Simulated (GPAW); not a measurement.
# BiTeI (P3m1): changed settings of a GW run in GPAW

What do changed inputs do to GW on BiTeI (P3m1)?

Program: GPAW 26.7.0. Level of theory: LDA and many-body steps on it, plane waves. Results are calculated unless marked as measured.

### Step 1. Set-up

It takes space group P3m1 (No. 156, trigonal). Conventional cell: a = 4.339 Å, b = 4.339 Å, c = 6.854 Å, α = 90.00°, β = 90.00°, γ = 120.00°. Nearest to Bi lie 3 Te at 2.98 Å and 3 I at 3.20 Å. Nearest to Te lie 3 Bi at 2.98 Å. Nearest to I lie 3 Bi at 3.20 Å. Farther neighbours and most contacts between anions are not listed.

Structure file:

```xyz
3
Lattice="4.3391 0.0000 0.0000 -2.1696 3.7578 0.0000 0.0000 0.0000 6.8540" Properties=species:S:1:pos:R:3 pbc="T T T"
Bi    0.0000    0.0000    6.3148
Te    2.1696    1.2526    4.7079
I     0.0000    2.5052    1.4468
```

The lattice is a measured one from papers, the positions are the Materials Project's; both are kept fixed. Spin-orbit coupling is left out unless a step names it.

### Step 2. Base

This step: GPAW 26.7.0; G0W0 on LDA, plane waves, PAW.

G0W0 replaces the xc potential by the self-energy, built once from these orbitals. Only a window of levels is corrected, while the sums run over the empty bands that the input names.

File run.py:

```python
import json
import numpy as np
from gpaw.mpi import world
from gpaw.response.g0w0 import G0W0

gw = G0W0('full.gpw',
    filename='gw',
    kpts=[0, 2],
    bands=(12, 16),
    ecut=100,
    nbands=253,
    integrate_gamma='WS',
    mpa={'npoles': 4, 'wrange': [0, 40], 'varpi': 20.0, 'eta0': 0.01, 'eta_rest': 1.0, 'alpha': 1})
gw.calculate()
res = {mode: {k: v for k, v in r.items() if k != 'sigma_eskwn'}
       for mode, r in gw.all_results.items()}

if world.rank == 0:
    with open('result.json', 'w') as f:
        json.dump(res, f, default=lambda x: x.tolist())
```

On the command line:

```
$ mpirun -n 8 gpaw python run.py
```

Numbers of over 12 decimals in the logs are rounded to 6 here.

Log:

```text
Using integrator: PointIntegrator
FrequencyGridDescriptor(from 0.000+0.010j to 40.000+20.000j eV, 8 points)
Nonperiodic BCs:  [False False False]
Using integrator: PointIntegrator
FrequencyGridDescriptor(from 0.000+0.010j to 40.000+20.000j eV, 8 points)
Nonperiodic BCs:  [False False False]
  ___  _ _ _
 |   || | | |
 | | || | | |
 |__ ||_____|
 |___|

BZ k-points: Symmetries present (total): 6

  [... matrices ...]
36 k-points: 3 x 3 x 4 Monkhorst-Pack grid + [0.000000,0.000000,1/8]
10 k-points in the irreducible part of the Brillouin zone
       k-points in crystal coordinates                weights
   0:     0.00000000    0.00000000    0.00000000          1/36
   1:     0.00000000    0.00000000    0.25000000          2/36
   2:     0.00000000    0.00000000    0.50000000          1/36
   3:     0.33333333    0.00000000   -0.25000000          6/36
   4:     0.33333333    0.00000000    0.00000000          6/36
   5:     0.33333333    0.00000000    0.25000000          6/36
   6:     0.33333333    0.00000000    0.50000000          6/36
   7:     0.33333333    0.33333333    0.00000000          2/36
   8:     0.33333333    0.33333333    0.25000000          4/36
   9:     0.33333333    0.33333333    0.50000000          2/36

Distributing spins, k-points and bands (1 x 2 x 4) over 8 processes
Number of blocks: 1

Quasi particle states:
k-points (IBZ indices): [0, 2]
Band range: (12, 16)
  [... matrices ...]
Computational parameters:
Plane wave cut-off: 100 eV
Number of bands: 253
Coulomb cutoff: None
Broadening: 0.1 eV

fxc modes: GW
Kernel: RPA
Using multipole approximation:
  Number of poles: 4
  Energy range: Re(E[-1]) = 1.470 Hartree
  Imaginary range: Im(E[-1]) = 0.735 Hartree
  Imaginary shift: Im(E[1]) = 0.037 Hartree
  Imaginary Origin shift: Im(E[0])= 0.000 Hartree
Summing all q:

Calculating screened Coulomb potential
No Coulomb truncation
FrequencyGridDescriptor(from 0.000+0.010j to 40.000+20.000j eV, 8 points)
Removing empty qpoint cache files...

Calculating chi0 body with:
    Ground state adapter containing:
    Number of spins: 1
    Number of kpoints: 36
    Number of irreducible kpoints: 10
    Number of completely occupied states: 14
    Number of partially occupied states: 14
    Occupied states memory: 4.306640625 M / cpu

    Linear response parametrization:
    q_c: [0.0, 0.0, 0.0]
    Number of frequency points: 8
    Planewave cutoff: 100.0
    Number of bands: 253
    Number of planewaves: 263
    Broadening (eta): 1e-06
    comm.size: 8
    kncomm.size: 8
    blockcomm.size: 1

    Memory estimate of potentially large arrays:
        chi0_wGG: 8.443481 M / cpu
Integrating chi0 body.

Symmetries of q_c:
    Direct symmetries (Uq -> q): 6
    Indirect symmetries (TUq -> q): 6
In total 12 allowed symmetries.

  [... matrices ...]
10 groups of equivalent kpoints. 72.222222% reduction.

Integral kind: response function
Integrating chi0 head and wings.

Symmetries of q_c:
    Direct symmetries (Uq -> q): 6
    Indirect symmetries (TUq -> q): 6
In total 12 allowed symmetries.

  [... matrices ...]
10 groups of equivalent kpoints. 72.222222% reduction.

Integral kind: response function wings

Calculating chi0 body with:
    Ground state adapter containing:
    Number of spins: 1
    Number of kpoints: 36
    Number of irreducible kpoints: 10
    Number of completely occupied states: 14
    Number of partially occupied states: 14
    Occupied states memory: 4.306640625 M / cpu

[... the further q-points ...]

Results:
f:      Occupation numbers
eps:     KS-eigenvalues [eV]
vxc:     KS vxc [eV]
exx:     Exact exchange [eV]
sigma:   Self-energies [eV]
dsigma:  Self-energy derivatives
Z:       Renormalization factors
qp:      QP-energies [eV]

k-point 0 (0): (0.000, 0.000, 0.000)                GW
band       f     eps     vxc     exx   sigma  dsigma       Z      qp
                                                                   GW
  12   1.000   3.075 -14.596 -16.406   1.484  -0.346   0.743   2.833
  13   1.000   3.366 -14.164 -15.426   1.145  -0.344   0.744   3.279
  14   0.000   5.331 -13.225  -9.457  -3.144  -0.307   0.765   5.808
  15   0.000   6.124 -14.007 -10.239  -3.135  -0.318   0.759   6.605

k-point 1 (2): (0.000, 0.000, 0.500)                GW
band       f     eps     vxc     exx   sigma  dsigma       Z      qp
                                                                   GW
  12   1.000   3.241 -14.821 -16.582   1.440  -0.341   0.746   3.002
  13   1.000   3.854 -14.460 -15.084   0.635  -0.321   0.757   3.862
  14   0.000   5.051 -13.453  -9.765  -3.030  -0.295   0.772   5.560
  15   0.000   5.877 -13.612  -9.966  -3.048  -0.310   0.763   6.334
```

Run time: 76 s. Hardware: 8 MPI ranks of AMD EPYC 9B45 (Zen 5), shared host; peak memory 3.7 GiB; 10 min of CPU time.

Numbers from this step:

| Quantity | Value |
| --- | --- |
| G0W0 gap on the points computed | 1.697 eV |
| least direct G0W0 gap on the computed points | 1.697 eV |
| Z at the valence top | 0.7571 |
| Z at the conduction bottom | 0.7722 |
| starting gap on the mesh | 1.197 eV |
| k of the valence top | 0, 0, 0.5 |
| k of the conduction bottom | 0, 0, 0.5 |

The gap on the mesh goes from 1.20 eV to 1.70 eV, a correction of +0.50 eV.

### Step 3. Number of poles

Changes to run.py since step 2:

```diff
@@ -12,3 +12,3 @@
     integrate_gamma='WS',
-    mpa={'npoles': 4, 'wrange': [0, 40], 'varpi': 20.0, 'eta0': 0.01, 'eta_rest': 1.0, 'alpha': 1})
+    mpa={'npoles': 6, 'wrange': [0, 60], 'varpi': 20.0, 'eta0': 0.01, 'eta_rest': 1.0, 'alpha': 1})
 gw.calculate()
```

On the command line:

```
$ mpirun -n 8 gpaw python run.py
```

Log:

```text
Using integrator: PointIntegrator
FrequencyGridDescriptor(from 0.000+0.010j to 60.000+20.000j eV, 12 points)
Nonperiodic BCs:  [False False False]
Using integrator: PointIntegrator
FrequencyGridDescriptor(from 0.000+0.010j to 60.000+20.000j eV, 12 points)
Nonperiodic BCs:  [False False False]
  ___  _ _ _
 |   || | | |
 | | || | | |
 |__ ||_____|
 |___|

BZ k-points: Symmetries present (total): 6

  [... matrices ...]
36 k-points: 3 x 3 x 4 Monkhorst-Pack grid + [0.000000,0.000000,1/8]
10 k-points in the irreducible part of the Brillouin zone
       k-points in crystal coordinates                weights
   0:     0.00000000    0.00000000    0.00000000          1/36
   1:     0.00000000    0.00000000    0.25000000          2/36
   2:     0.00000000    0.00000000    0.50000000          1/36
[...]
8:     0.33333333    0.33333333    0.25000000          4/36
   9:     0.33333333    0.33333333    0.50000000          2/36

Distributing spins, k-points and bands (1 x 2 x 4) over 8 processes
Number of blocks: 1

Quasi particle states:
k-points (IBZ indices): [0, 2]
Band range: (12, 16)
  [... matrices ...]
Computational parameters:
Plane wave cut-off: 100 eV
Number of bands: 253
Coulomb cutoff: None
Broadening: 0.1 eV

fxc modes: GW
Kernel: RPA
Using multipole approximation:
  Number of poles: 6
  Energy range: Re(E[-1]) = 2.205 Hartree
  Imaginary range: Im(E[-1]) = 0.735 Hartree
  Imaginary shift: Im(E[1]) = 0.037 Hartree
  Imaginary Origin shift: Im(E[0])= 0.000 Hartree
Summing all q:

Calculating screened Coulomb potential
No Coulomb truncation
FrequencyGridDescriptor(from 0.000+0.010j to 60.000+20.000j eV, 12 points)
Removing empty qpoint cache files...

Calculating chi0 body with:
    Ground state adapter containing:
    Number of spins: 1
[...]
q_c: [0.0, 0.0, 0.0]
    Number of frequency points: 12
    Planewave cutoff: 100.0
    Number of bands: 253
    Number of planewaves: 263
    Broadening (eta): 1e-06
    comm.size: 8
    kncomm.size: 8
    blockcomm.size: 1

    Memory estimate of potentially large arrays:
        chi0_wGG: 12.665222 M / cpu
Integrating chi0 body.

Symmetries of q_c:
    Direct symmetries (Uq -> q): 6
    Indirect symmetries (TUq -> q): 6
In total 12 allowed symmetries.

  [... matrices ...]
10 groups of equivalent kpoints. 72.222222% reduction.

Integral kind: response function
Integrating chi0 head and wings.

Symmetries of q_c:
    Direct symmetries (Uq -> q): 6
    Indirect symmetries (TUq -> q): 6
In total 12 allowed symmetries.

  [... matrices ...]
10 groups of equivalent kpoints. 72.222222% reduction.

Integral kind: response function wings

Calculating chi0 body with:
    Ground state adapter containing:
    Number of spins: 1
    Number of kpoints: 36
    Number of irreducible kpoints: 10
    Number of completely occupied states: 14
    Number of partially occupied states: 14
    Occupied states memory: 4.306640625 M / cpu

[... the further q-points ...]

Results:
f:      Occupation numbers
eps:     KS-eigenvalues [eV]
vxc:     KS vxc [eV]
exx:     Exact exchange [eV]
sigma:   Self-energies [eV]
dsigma:  Self-energy derivatives
Z:       Renormalization factors
qp:      QP-energies [eV]

k-point 0 (0): (0.000, 0.000, 0.000)                GW
band       f     eps     vxc     exx   sigma  dsigma       Z      qp
                                                                   GW
  12   1.000   3.075 -14.596 -16.406   1.513  -0.350   0.741   2.855
  13   1.000   3.366 -14.164 -15.426   1.173  -0.344   0.744   3.300
  14   0.000   5.331 -13.225  -9.457  -3.151  -0.310   0.764   5.803
[...]
k-point 1 (2): (0.000, 0.000, 0.500)                GW
band       f     eps     vxc     exx   sigma  dsigma       Z      qp
                                                                   GW
[...]
14   0.000   5.051 -13.453  -9.765  -3.036  -0.297   0.771   5.554
  15   0.000   5.877 -13.612  -9.966  -3.045  -0.313   0.762   6.336
```

Elapsed: 1.8 min, on 8 MPI ranks; peak memory 4.6 GiB.

This step gave:

| Property | Result |
| --- | --- |
| G0W0 gap on the points computed | 1.677 eV |
| least direct G0W0 gap on the computed points | 1.677 eV |
| Z at the valence top | 0.7551 |
| Z at the conduction bottom | 0.7709 |
| starting gap on the mesh | 1.197 eV |
| k of the valence top | 0, 0, 0.5 |
| k of the conduction bottom | 0, 0, 0.5 |

Against G0W0 in GPAW (3×3×4 mesh, 253 bands, screening to 100 eV, multipole), the gap moves by −0.020 eV.

### Step 4. Side by side

Times are wall times on 8 MPI ranks of AMD EPYC 9B45 (Zen 5), shared host, good to a factor of about two.

```tsv
run	mesh	bands	screening cutoff (eV)	DFT gap (eV)	gap on the mesh (eV)	direct (eV)	time
base	3×3×4	253	100	1.197	1.697	1.697	76 s
number of poles	3×3×4	253	100	1.197	1.677	1.677	1.8 min
```

### Step 5. What came out

```json
{"base": "1.697 eV", "number of poles": "1.677 eV", "known limits": "not at the basis limit; no spin-orbit coupling; coarse k mesh"}
```

**Reading.** Number of poles: −0.020 eV against base. Bands and cutoff are finite, so the gap is not at the basis limit. The miss can reach some tenths of an eV and take either sign; the mesh is an error of its own. These stock PAW sets were not made for GW; the filled d or f shell of I and Te lies in the frozen core, which bears on start and correction. In the G0W0 runs levels were corrected at 2 k points alone, so a gap called «on the mesh» is the least over those, and an edge elsewhere would be missed. The 3×3×4 mesh is coarse for this cell, which bears on the long-range parts of exchange and screening. Where an edge is built on 6p states of lead, bismuth or thallium, scalar-relativistic gaps usually stand too wide, by a few tenths to over one eV. The many-body steps are scalar-relativistic: spin-orbit coupling is not in them.

[Paths, hosts, dates, memory and timing lines, banners, echoed tables and standing remarks are left out of the program output.]

[Logs are printed without paths, hosts, clocks, repeated set-up lines and the standing remarks that a program may print on its own settings, such as how far it seeks lower states.]

[Runs of the session that timed out or met a known fault of the program may be left out.]

[Hosts, paths, dates, database ids (printed as entryN), source tags and the programs' standing remarks are cut or masked in the printed files.]
